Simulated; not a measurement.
Planning a GW calculation on CaS (Oldhamite).

The database entry behind the starting cell differs from later determinations by our own check (0.1 to 0.3 % short, probably kX units), so it need not match the best structure at ambient conditions.

```
Ca S
1.0
     0.00000    2.84300    2.84300
     2.84300    0.00000    2.84300
     2.84300    2.84300    0.00000
Ca S
1 1
Cartesian
  0.0000 0.0000 0.0000
  2.8430 2.8430 2.8430
```

The cell and positions come from the Crystallography Open Database and are kept as given unless a step says otherwise.

Runs so far (start PBE, PAW set soft_1 files, 6×6×6 mesh). Times are wall times on 1 × NVIDIA GB200 (shared by 2 runs) with 24 threads of Arm Neoverse V2, shared host, good to a factor of about two.

| bands summed | cutoff (eV) | gap on the mesh (eV) | time |
| --- | --- | --- | --- |
| 56 | 60 | 3.882 | 3.6 s |
| 145 | 120 | 4.077 | 4.2 s |

Question: What should the next rung give, with 303 bands and screening to 200 eV, and where is the limit?

The error falls about as one over the bands when the cutoff rises with them. A line through the two highest rungs given predicts 4.140 eV; the run gave 4.186 eV, a miss of 0.045 eV, so the law fails here: the steps don't follow it yet. The two highest rungs put the limit near 4.286 eV, the pair below near 4.199 eV; neither can be trusted until a further rung is run.

Gaps are over the mesh's points; an edge off the mesh would be missed. Limits: not at the basis limit.

[Paths, hosts, dates, memory and timing lines, banners, echoed tables and standing remarks are left out of the program output.]

[Logs are printed without paths, hosts, clocks, repeated set-up lines and the standing remarks that a program may print on its own settings, such as how far it seeks lower states.]

[Runs of the session that timed out or met a known fault of the program may be left out.]

[Cells called generated may have been cut or substituted from an entry of the Crystallography Open Database or the Materials Project.]

[Hosts, paths, dates, database ids (printed as entryN), source tags and the programs' standing remarks are cut or masked in the printed files.]
